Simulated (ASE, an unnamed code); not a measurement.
# How settings change the result for ScB2(011) slab (81 atoms), part 2 of 2

One fixed geometry of ScB2(011) slab (81 atoms) is solved on a ladder of settings. A setting counts as converged where the r.m.s. difference of forces stays under 1 % of the r.m.s. force.

unnamed code; Kohn-Sham DFT, PBE, PAW (set soft_2), plane waves.

The cell: 27 Sc and 54 B. Beside vacuum, support functions can miss their usual error bounds without a warning.

So far. Step 3 (Isolated slab (cell lengthened by the program)): Forces differ from the reference by 1.2 meV/Å r.m.s., 0.095 % of their size. It took 1.7 min and 11 cycles; the reference's time can't be set against it, since the two runs asked for unlike analyses.

### Step 4. Functional r2SCAN (500 eV)

The meta-GGA r2SCAN uses the kinetic energy density as well as the density and its gradient. Besides, the cutoff goes from 420 to 500 eV.

This step: Kohn-Sham DFT, r2SCAN, PAW (set soft_2), plane waves (unnamed code).

input.yaml reads:

```yaml
crystal:
  lattice:
    - [9.45, 0.0, 0.0]
    - [4.725, 13.36003, 0.0]
    - [0.0, 0.0, 19.03125]
  atoms:
    [... the 81 atom lines of step 2 ...]
kpoints:
  mp_grid: { grid: [2, 1, 1] }
hamiltonian:
  xc: r2scan
scf:
  occupations: { method: fermi_dirac, width: 0.025 }
output:
  forces: true
  populations: true
  dos:
    method: { smearing: { sigma: 0.1 } }
    de: 0.1
    projected: { site_lists: { B: [B], Sc: [Sc] } }
  eigenvalues: true
```

Launch:

```bash
dft run input.yaml --threads 4 --pin off --max-ram 8192MiB --backend cpu --events-out ev --progress --plain --runs-dir out
```

Numbers of over 12 decimals in the logs are rounded to 6 here.

Output:

```text
[...]
Crystal: 81 atoms, lattice volume = 2402.739 Å³
Basis set: ecut = 500 eV, 61009 PW (Γ), exchange–correlation on 288×432×576 points (64 copies of the dense FFT grid, shifted against one another)
Bands: 311, of which v1, the nominal top of the filled ones, is band 230 counted from 1 (229 counted from 0)
Symmetry: 1 space group operations
[...]
k-points: 2
[...]
SCF iter   1: F=—  HF=-66266.080610 eV  |F-HF|=—  |Δ(HF+E_count)|=         —  Δρ=7.73e-3  dr2=2.35e0  dr2_τ=5.58e0  ethr=1.77e-3  ⟨swp⟩=7.0  Hψ=2721  notcnv=0  defer=112
[...]
SCF iter  10: F=—  HF=-66267.772203 eV  |F-HF|=—  |Δ(HF+E_count)|=   1.04e-7  Δρ=1.92e-6  dr2=2.01e-7  dr2_τ=2.76e-9  ethr=2.34e-10  ⟨swp⟩=2.0  Hψ=763  notcnv=0  defer=133
SCF iter  11: F=-66267.772203 eV  HF=-66267.772203 eV  |F-HF|=2.00e-8  |Δ(HF+E_count)|=   5.98e-8  Δρ=8.75e-7  dr2=5.03e-8  dr2_τ=8.61e-10  ethr=2.18e-11  ⟨swp⟩=43.5  Hψ=4219  notcnv=0
SCF 1 converged in 11 iterations: F = -66267.772203 eV  dr2 = 5.03e-8
[...]
SCF converged after 11 iterations
Free energy (F): -66267.772203 eV
[...]
Internal energy: -66267.704585 eV  (E = F + TS)
E sigma→0 (E₀):  -66267.738394 eV
Entropy (-TS):   -0.067618 eV (-0.835 meV/atom)
Fermi energy:    1.305209 eV
[...]
Σ components = -66267.772203   (vs F -66267.772203, Δ=0.00e0)
--- Forces (eV/Å), atoms counted from 1 ---
  atom   1  Sc    -0.39692284    -0.79041628    -0.22466134
  atom   2  B     -2.82298233     1.70148588    -0.58794691
  atom   3  B      1.28211469     0.83204147     1.61265001
  atom   4  Sc    -1.20798804    -1.06696535    -0.08664870
[...]
atom  81  B     -1.97931705     0.03140622     0.73354941
  max |Σ_I F_I| component: 2.25e-4 eV/Å
--- Band table (eV) ---
[...]
--- Löwdin populations: 81 sites ---
  site symbol       q [e]
     0     Sc      9.9854
     1      B      3.4773
     2      B      3.4673
[...]
80      B      3.4608
  spilling = 0.002724 (of n_electrons = 459.000000)
```

Wall time 1.7 min (4 threads of Intel Xeon 6975P-C (Granite Rapids), shared host); peak memory 7.6 GiB.

Forces differ from the reference by 54 meV/Å r.m.s., 4.2 % of their size. It took 1.7 min and 11 cycles; the reference's time can't be set against it, since the two runs asked for unlike analyses.

### Step 5. Accuracy high

The program's preset is set to high. The cutoff stays at 420 eV, so this doesn't test the plane-wave basis.

This step: Kohn-Sham DFT, PBE, PAW (set soft_2), plane waves (unnamed code).

input.yaml, as its differences from that of step 4:

```diff
@@ -10,3 +10,3 @@
 hamiltonian:
-  xc: r2scan
+  xc: pbe
 scf:
@@ -15,3 +15,3 @@
   forces: true
-  populations: true
+  populations: intrinsic
   dos:
@@ -21 +21,2 @@
   eigenvalues: true
+accuracy: high
```

Output:

```text
[...]
Crystal: 81 atoms, lattice volume = 2402.739 Å³
Basis set: ecut = 420 eV, 47021 PW (Γ), exchange–correlation on 144×216×288 points (8 copies of the dense FFT grid, shifted against one another)
Bands: 311, of which v1, the nominal top of the filled ones, is band 230 counted from 1 (229 counted from 0)
Symmetry: 1 space group operations
[...]
k-points: 2
[...]
SCF iter   1: F=—  HF=-66101.029522 eV  |F-HF|=—  |Δ(HF+E_count)|=         —  Δρ=4.08e-3  dr2=1.01e0  ethr=1.77e-3  ⟨swp⟩=5.0  Hψ=2403  notcnv=0  defer=112
[...]
SCF iter  10: F=—  HF=-66101.039158 eV  |F-HF|=—  |Δ(HF+E_count)|=   2.47e-7  Δρ=1.38e-6  dr2=1.16e-7  ethr=2.18e-11  ⟨swp⟩=65.0  Hψ=4472  notcnv=0
SCF iter  11: F=-66101.039158 eV  HF=-66101.039158 eV  |F-HF|=1.40e-8  |Δ(HF+E_count)|=   1.97e-8  Δρ=6.73e-7  dr2=2.58e-8  ethr=2.18e-11  ⟨swp⟩=4.0  Hψ=1527  notcnv=0
SCF 1 converged in 11 iterations: F = -66101.039158 eV  dr2 = 2.58e-8
[...]
SCF converged after 11 iterations
Free energy (F): -66101.039158 eV
[...]
Internal energy: -66100.963646 eV  (E = F + TS)
E sigma→0 (E₀):  -66101.001402 eV
Entropy (-TS):   -0.075512 eV (-0.932 meV/atom)
Fermi energy:    1.323883 eV
[...]
Σ components = -66101.039158   (vs F -66101.039158, Δ=0.00e0)
--- Forces (eV/Å), atoms counted from 1 ---
  atom   1  Sc    -0.34534953    -0.78429198    -0.16501069
  atom   2  B     -2.70332340     1.63906478    -0.52664260
  atom   3  B      1.27771758     0.82706690     1.52228008
  atom   4  Sc    -1.17519177    -1.04910494    -0.08295548
[...]
atom  81  B     -1.90772546     0.01935845     0.72296960
  max |Σ_I F_I| component: 4.26e-5 eV/Å
--- Band table (eV) ---
[...]
--- intrinsic populations: 81 sites ---
  site symbol       q [e]
     0     Sc     10.0445
     1      B      3.4704
     2      B      3.4661
[...]
80      B      3.4572
  spilling = -0.000000 (of n_electrons = 459.000000)
```

Wall time 53 s (4 threads); peak memory 5.4 GiB.

Forces differ from the reference by 0.001 meV/Å r.m.s., 1.0e-4 % of their size. The change had no effect here: energy, forces and cycles are those of the reference.

### Step 6. Support functions medium

With localised support functions most steps grow linearly with size, though the diagonalisation grows faster unless the density matrix is cut; this run measures error and cost at this size.

This step: Kohn-Sham DFT, PBE, PAW (set soft_2), localised support functions (medium) (unnamed code).

input.yaml, the sections that differ from step 5:

```yaml
scf:
  occupations: { method: fermi_dirac, width: 0.025 }
  eigensolver: { kind: { support_functions: { accuracy: medium } } }
  mixing: { beta: 0.4 }
  max_iter: 150
output:
  forces: true
# crystal, kpoints, hamiltonian: as in step 5
# accuracy: removed
```

Output:

```text
Warning: scf.eigensolver.kind.support_functions: disabling space-group detection — the functions' gradient is summed over unrotated k-points, so no spatial operation reduces the k-mesh or symmetrises the density; time reversal is kept, so that k and −k are solved as one point where they differ and the mesh holds both, and exact exchange and, on two spinor components, a DFT+U term hold to it where the run has them: [...]
settings of this run that can trade accuracy for cost: scf.eigensolver.kind.support_functions [...]
[...]
Crystal: 81 atoms, lattice volume = 2402.739 Å³
Basis set: ecut = 420 eV, 47021 PW (Γ), exchange–correlation on 128×192×256 points (8 copies of the dense FFT grid, shifted against one another)
Bands: 276, of which v1, the nominal top of the filled ones, is band 230 counted from 1 (229 counted from 0)
Symmetry: 1 space group operations
k-points: 2
[...]
SCF iter   1: F=—  HF=-66151.855648 eV  |F-HF|=—  |Δ(HF+E_count)|=         —  Δρ=5.35e-2  dr2=2.56e2  ethr=1.00e-1
[...]
SCF iter  12: F=—  HF=-66101.136005 eV  |F-HF|=—  |Δ(HF+E_count)|=   5.94e-4  Δρ=1.61e-5  dr2=9.61e-6  ethr=8.88e-9  κ⁻¹=1.9e-6(r=7)
SCF iter  13: F=-66101.136479 eV  HF=-66101.136477 eV  |F-HF|=2.21e-6  |Δ(HF+E_count)|=   4.72e-4  Δρ=7.24e-6  dr2=1.47e-6  ethr=2.09e-9
SCF 1 converged in 13 iterations: F = -66101.142865 eV  dr2 = 1.47e-6
[...]
SCF converged after 13 iterations
Stability not checked: this state was not tested for a lower state beside it, because the mixer in use, unlike msr1, does not test its closes by its own steps (another_mixer; see scf.mixing.algorithm and scf.lower_state_search)
Free energy (F): -66101.142865 eV
[...]
Internal energy: -66101.067419 eV  (E = F + TS)
E sigma→0 (E₀):  -66101.105142 eV
Entropy (-TS):   -0.075447 eV (-0.931 meV/atom)
Fermi energy:    1.323910 eV
[...]
Σ components = -66101.142865   (vs F -66101.142865, Δ=0.00e0)
--- Forces (eV/Å), atoms counted from 1 ---
  atom   1  Sc    -0.34542651    -0.78404440    -0.16504470
  atom   2  B     -2.70375778     1.63908831    -0.52753359
  atom   3  B      1.27796808     0.82847953     1.52337646
  atom   4  Sc    -1.17524711    -1.04942799    -0.08280636
[...]
atom  81  B     -1.90752551     0.01919957     0.72265756
  max |Σ_I F_I| component: 7.42e-3 eV/Å
--- Band table (eV) ---
[...]
guard bands above this table: 39 of the run's 276 bands (output.publish_guard_bands: true publishes all)
[...]
```

Elapsed: 1.7 min, on 4 threads; peak memory 4.2 GiB; 6.5 min of CPU time.

The program notes that the band table was not solved further than the SCF left it and it switched symmetry off.

Keys that differ from the reference: support_functions.accuracy = "medium", scf.max_iter = 150 and scf.mixing.beta = 0.4.

Forces differ from the reference by 0.67 meV/Å r.m.s., 0.051 % of their size, well within a tolerance of 1 %; the energy by -1.3 meV/atom. It took 1.7 min and 13 cycles; the reference's time can't be set against it, since the two runs asked for unlike analyses.

### Step 7. What each setting buys

Differences are against the plane-wave reference (Kohn-Sham DFT, PBE, PAW (set soft_2), plane waves), whose r.m.s. force component is 1.31 eV/Å. Energies are set beside the reference only for runs with its functional, potentials and electron count. Times are for 4 threads of Intel Xeon 6975P-C (Granite Rapids), shared host. The reference's time includes the DOS, ELF and grids, which some other runs skip.

```csv
run,"Δ force, r.m.s. (meV/Å)",share of r.m.s. force (%),Δ energy (meV/atom),cycles,time,host memory (GiB)
reference,-,-,-,11,44 s,5.3
isolated slab (cell lengthened by the program),1.24,0.0947,0.0159,11,1.7 min,7.4
functional r2SCAN (500 eV),54.5,4.16,-,11,1.7 min,7.6
accuracy high,0.001,1.0e-4,0,11,53 s,5.4
support functions medium,0.669,0.0511,-1.28,13,1.7 min,4.2
```

### Step 8. The reference in detail

The comparisons rest on this run, so its electronic structure is set out here.

Length of the force by element:

```csv
element,coordination,atoms,mean length of the force (eV/Å),spread,least,most
B,all,54,2.32,0.745,0.908,4.49
Sc,all,27,1.72,0.741,0.454,3.01
```

Löwdin charges by element (they lack the spilled electrons, 0.015 e an atom on average):

```csv
element,coordination,atoms,mean charge (e),spread,least,most
B,all,54,-0.440,0.0229,-0.482,-0.382
Sc,all,27,0.924,0.0473,0.842,0.986
```

Density of states as counts of states in windows of 0.5 eV (from the Fermi level), total and the larger projections:

```csv
from (eV),to (eV),total,B p,Sc d,B s
-10,-9.5,4.3,1.1,0.3,2.3
-9.5,-9,10.2,2.6,0.8,5.7
-9,-8.5,3.8,1.2,0.5,1.9
-8.5,-8,13.9,4.3,1.7,7.0
-8,-7.5,4.5,1.5,0.5,2.2
-7.5,-7,5.6,2.3,0.8,2.2
-7,-6.5,4.3,2.1,0.5,1.6
-6.5,-6,8.1,4.1,1.0,2.7
-6,-5.5,9.3,4.9,1.2,2.8
-5.5,-5,7.0,4.0,0.9,1.9
-5,-4.5,8.0,5.2,0.9,1.2
-4.5,-4,8.5,5.5,1.2,1.3
-4,-3.5,11.2,8.3,1.4,1.0
-3.5,-3,18.7,13.3,2.8,1.7
-3,-2.5,14.4,10.7,2.2,0.5
-2.5,-2,19.0,14.3,3.5,0.5
-2,-1.5,22.4,15.6,5.5,0.6
-1.5,-1,19.0,11.0,6.7,0.7
-1,-0.5,20.1,11.0,7.2,1.0
-0.5,0,20.7,10.4,8.3,1.0
0,0.5,13.9,6.5,6.2,0.6
0.5,1,16.9,5.5,10.3,0.4
1,1.5,12.2,3.3,8.1,0.2
1.5,2,13.9,3.4,9.4,0.3
2,2.5,17.0,2.5,12.6,0.3
2.5,3,25.2,4.0,19.1,0.4
```

The curve was stored every 0.100 eV, coarse against its broadening of 0.08 eV, so these counts are rough.

Between -26 and -10 eV lie 9 more states.

The stored curve holds about 242 of the 459 electrons; the rest, give or take the few that broadening carries across the Fermi level, lie in deeper levels below its range.

The levels nearest the highest filled one (over half full), pooled over k-points and spins:

```csv
level less the highest filled one (eV),occupation
-0.180,2.00
-0.154,2.00
-0.0939,1.98
-0.0408,1.82
-0.0223,1.66
0,1.33
0.0415,0.547
0.0498,0.426
0.0702,0.214
0.13,0.022
0.156,0.008
0.201,0.001
```

Planar average of the electrostatic potential energy along the normal, with the Fermi level as zero, after a running mean with a triangular window 4 Å wide at its base:

```csv
height (Å),potential energy (eV)
0.0,4.42
0.6,4.41
1.0,4.40
1.6,4.39
2.2,4.38
2.7,4.37
3.3,4.34
3.7,4.30
4.3,4.14
4.9,3.50
5.4,2.26
5.9,-0.55
6.5,-3.89
7.0,-6.04
7.6,-7.70
8.0,-8.11
8.6,-8.21
9.2,-8.30
9.7,-8.39
10.3,-8.43
10.9,-8.35
11.3,-8.01
11.9,-6.55
12.3,-4.55
12.9,-1.22
13.5,1.84
14.0,3.33
14.6,4.21
15.2,4.43
15.6,4.46
16.2,4.47
16.7,4.46
17.2,4.45
17.8,4.44
18.3,4.43
18.9,4.42
```

Electrostatic potential energy in the cb plane at fractional x = 0.423, with atoms of B and Sc within 0.2 Å of it. With pseudopotentials it is smooth inside the atoms' cores, unlike the true potential.

Values in eV, 13 rows by 16 columns, each cell a mean:
```
  6   5   4   0  -5   0  -4  -2  -4   0   5   6   6   6   6   6
  6   6   5  -1  -5   2  -3   0  -1   2   5   6   6   6   6   6
  6   6   5 -13 -24  -5 -34 -15 -10 -19   5   6   6   6   6   6
  6   6   5   3   0   0 -14  -4  -4 -10   5   6   6   6   6   6
  6   5   4  -3 -11   0  -4   1  -2   1   4   5   6   6   6   6
  6   5   5   2  -1   2  -2   1  -5  -1   4   5   6   6   6   6
  6   6   5 -12 -20  -2 -24 -12  -2   0   5   6   6   6   6   6
  6   6   6  -3  -8  -2 -27 -14 -20 -20   5   6   6   6   6   6
  6   5   5   1  -3   2   1   2   0   2   5   6   6   6   6   6
  6   5   4   0  -4   1  -1   1  -3   0   5   6   6   6   6   6
  6   6   5  -7 -12   1 -11  -4   1   1   5   6   6   6   6   6
  6   6   6  -9 -15  -3 -34 -19  -9 -30   3   6   6   6   6   6
  6   6   5   3   0   2  -4  -1   1   0   5   6   6   6   6   6
```
Columns run along c (16.0 Å, from fractional 0.16 to 1.00 of the cell; values clipped at the 3rd and 97th percentile), rows up along b (14.2 Å). Atoms in or near the plane, at fractional coordinates: B at (0.37, 0.14), Sc at (0.51, 0.12), B at (0.64, 0.10), B at (0.37, 0.47), Sc at (0.51, 0.45), B at (0.63, 0.42), B at (0.37, 0.81), Sc at (0.50, 0.78), B at (0.63, 0.77).

ELF in the cb plane at fractional x = 0.423, with atoms of B and Sc within 0.2 Å of it. It is the smooth field of the valence electrons, not physical close to the nuclei.

Values, 13 rows by 16 columns, each cell a mean:
```
0.00 0.00 0.00 0.00 0.01 0.05 0.08 0.14 0.36 0.80 0.57 0.19 0.11 0.09 0.02 0.00
0.00 0.00 0.00 0.00 0.03 0.22 0.53 0.57 0.28 0.34 0.36 0.25 0.48 0.60 0.23 0.02
0.00 0.00 0.00 0.01 0.10 0.51 0.60 0.34 0.27 0.57 0.41 0.49 0.57 0.81 0.37 0.04
0.00 0.00 0.00 0.00 0.10 0.55 0.68 0.49 0.22 0.38 0.22 0.55 0.56 0.47 0.13 0.01
0.00 0.00 0.00 0.00 0.01 0.06 0.09 0.28 0.36 0.79 0.48 0.23 0.24 0.14 0.02 0.00
0.00 0.00 0.00 0.00 0.01 0.10 0.30 0.36 0.31 0.58 0.45 0.16 0.17 0.18 0.05 0.00
0.00 0.00 0.00 0.00 0.06 0.33 0.47 0.39 0.25 0.42 0.32 0.53 0.78 0.71 0.22 0.01
0.00 0.00 0.00 0.01 0.13 0.60 0.80 0.57 0.24 0.46 0.35 0.45 0.39 0.52 0.14 0.01
0.00 0.00 0.00 0.00 0.04 0.25 0.28 0.19 0.24 0.46 0.29 0.44 0.49 0.24 0.03 0.00
0.00 0.00 0.00 0.00 0.01 0.09 0.17 0.24 0.31 0.71 0.58 0.12 0.10 0.16 0.05 0.01
0.00 0.00 0.00 0.00 0.06 0.34 0.53 0.59 0.35 0.33 0.29 0.37 0.73 0.82 0.43 0.05
0.00 0.00 0.00 0.01 0.16 0.63 0.74 0.48 0.24 0.55 0.45 0.42 0.34 0.70 0.35 0.05
0.00 0.00 0.00 0.00 0.09 0.46 0.56 0.33 0.29 0.38 0.28 0.52 0.58 0.36 0.09 0.01
```
Columns run along c (16.0 Å, from fractional 0.00 to 0.84 of the cell), rows up along b (14.2 Å). Atoms in or near the plane, at fractional coordinates: B at (0.37, 0.14), Sc at (0.51, 0.12), B at (0.64, 0.10), B at (0.37, 0.47), Sc at (0.51, 0.45), B at (0.63, 0.42), B at (0.37, 0.81), Sc at (0.50, 0.78), B at (0.63, 0.77).

Mean Löwdin charges: B -0.44, Sc +0.92 e. The potential slopes across the vacuum by 0.019 eV/Å: the slab bears a dipole, and with periodic images along the normal there is no flat vacuum level to read.

### Step 9. Local order

Bonds and neighbours are counted at the geometry of the runs.

Normalised to the volume that the atoms fill. Pair distribution functions g(r), in bins of 0.1 Å:

```csv
r (Å),total,B-B,B-Sc,Sc-Sc
1.45,0.00,0.00,0.00,0.00
1.55,0.18,0.41,0.00,0.00
1.65,0.59,1.33,0.00,0.00
1.75,1.48,3.34,0.00,0.00
1.85,1.39,3.13,0.00,0.00
1.95,0.90,2.02,0.00,0.00
2.05,0.33,0.74,0.00,0.00
2.15,0.05,0.11,0.00,0.00
2.25,0.18,0.00,0.40,0.00
2.35,1.14,0.00,2.57,0.00
2.45,2.63,0.00,5.92,0.00
2.55,3.10,0.00,6.96,0.00
2.65,1.77,0.00,3.97,0.00
2.75,0.66,0.07,1.43,0.00
2.85,0.14,0.12,0.19,0.00
2.95,0.57,0.64,0.00,2.55
3.05,1.04,1.53,0.00,3.28
3.15,1.08,1.65,0.00,3.07
3.25,1.03,1.69,0.00,2.52
3.35,0.63,1.05,0.00,1.46
3.45,0.53,0.81,0.00,1.54
3.55,0.41,0.72,0.00,0.80
3.65,0.48,0.96,0.00,0.46
3.75,0.48,0.76,0.25,0.29
3.85,0.82,1.03,0.82,0.00
3.95,1.36,1.21,1.85,0.00
4.05,1.35,0.87,2.17,0.00
4.15,0.76,0.30,1.42,0.00
4.25,0.36,0.11,0.71,0.00
4.35,0.05,0.03,0.08,0.00
4.45,0.10,0.18,0.00,0.20
4.55,0.47,0.78,0.00,1.08
4.65,1.01,1.62,0.00,2.64
4.75,1.25,1.96,0.02,3.33
4.85,1.37,2.27,0.32,1.99
4.95,0.96,1.09,0.93,0.59
5.05,1.22,0.54,2.21,0.00
5.15,1.24,0.61,2.15,0.08
5.25,0.89,0.50,1.42,0.29
5.35,0.54,0.32,0.64,0.99
5.45,0.59,0.56,0.51,0.96
5.55,0.51,0.31,0.76,0.33
5.65,0.47,0.22,0.73,0.38
5.75,0.34,0.28,0.48,0.06
```

Bonds by pair of elements; cutoffs follow the first minimum of g(r), held within bounds set by covalent radii, and pairs that aren't listed don't count as bonded:

```csv
pair A-B,cutoff (Å),bonds,mean length (Å),spread (Å),shortest (Å),B about A,A about B
B-B,2.05,70,1.82,0.118,1.58,2.59,2.59
B-Sc,3.18,270,2.54,0.117,2.22,5,10
```

The cutoff for B-B falls short of the minimum of g(r), so counts run low and odd coordinations can be artefacts.

How many atoms have how many bonded neighbours:

```csv
element,mean,5,6,7,8,9,12
B,7.59,1,17,1,19,16,0
Sc,10,0,0,0,0,18,9
```

First main peaks of g(r), for some of the pairs, lie near 1.82 Å (B-B), 2.53 Å (B-Sc) and 3.09 Å (Sc-Sc).

A closer look about B15, picked at random: 10 atoms, nearest first, numbered in the order of the input, with positions taken from that point.

```csv
atom,x,y,z,distance (Å),bonds,Löwdin charge (e),Fx,Fy,Fz (eV/Å)
B15,0.00,0.00,0.00,0.00,9,-0.45,-1.91,0.55,-0.17
B14,1.40,0.42,0.69,1.61,9,-0.43,3.11,1.68,1.10
B11,-0.10,-0.93,-1.51,1.77,8,-0.47,0.21,-2.76,-1.07
B5,-1.54,0.54,0.83,1.83,9,-0.43,-1.40,0.08,-0.97
Sc4,-1.51,-1.85,0.40,2.42,12,0.87,-1.18,-1.05,-0.08
Sc13,1.39,-1.93,0.53,2.43,12,0.87,2.33,-0.92,-1.47
Sc10,1.44,0.73,-1.87,2.47,9,0.98,1.32,1.67,-0.01
Sc16,0.00,-0.20,2.51,2.51,9,0.97,-0.45,-1.05,1.57
Sc22,-0.05,2.59,0.33,2.61,12,0.87,0.97,-1.27,0.35
Sc1,-1.65,0.94,-1.82,2.63,9,0.97,-0.35,-0.78,-0.17
```

The column of bonds counts only the pairs B-B within 2.05 Å, B-Sc within 3.18 Å; other neighbours, such as metal atoms beside each other in a compound, aren't counted, and periodic images can show an atom twice.

### Step 10. What came out

```json
{
 "free energy per atom": "-816.0622 eV/atom",
 "r.m.s. force component": "1.309 eV/Å",
 "wall time of the 5 DFT runs": "6.7 min"
}
```

**Reading.** Tightening the reference moves its forces by 0.095 % with cutting off the images along the normal and 1.0e-4 % with the preset high at the same cutoff, within the tolerance. No finished run tests a higher cutoff or a denser k-mesh on its own, so convergence there is open, and in a cell without a clear gap sampling can be the largest error. Of the other numerical variants, support functions medium (0.051 %) stays within 1 % of the reference. Accuracy high had no effect here: forces stay within 0.002 meV/Å and the energy within 0.002 meV/atom. The change to functional r2SCAN (500 eV) moves the forces by 54 meV/Å r.m.s. (4.2 %). At 81 atoms the run with support functions medium takes roughly 2.3 times the time of plane waves (whose run also made extra analyses, so the like-for-like ratio is larger), in 13 SCF cycles against 11. Differences between support functions and plane waves include what basis error the plane-wave run still has.

In the run with isolated slab (cell lengthened by the program): the potential stands 4.53 eV above the Fermi level over the upper face and 4.32 eV under the lower one: the slab bears a dipole, and each value reads the work function of its face. In the reference run: 6 levels are partly filled, by over 2 % (on the run's k-points): at this level the cell shows no clear gap.

Caveats: The geometry was built by rule, was displaced at random and isn't relaxed at this level: its force components are 1.3 eV/Å r.m.s. The slab bears a dipole and has periodic images along its normal, so a spurious field crosses the vacuum.

[Logs are printed without paths, hosts, clocks, repeated set-up lines and the standing remarks that a program may print on its own settings, such as how far it seeks lower states.]

[Hosts, paths, dates, database ids (printed as entryN), source tags and the programs' standing remarks are cut or masked in the printed files.]
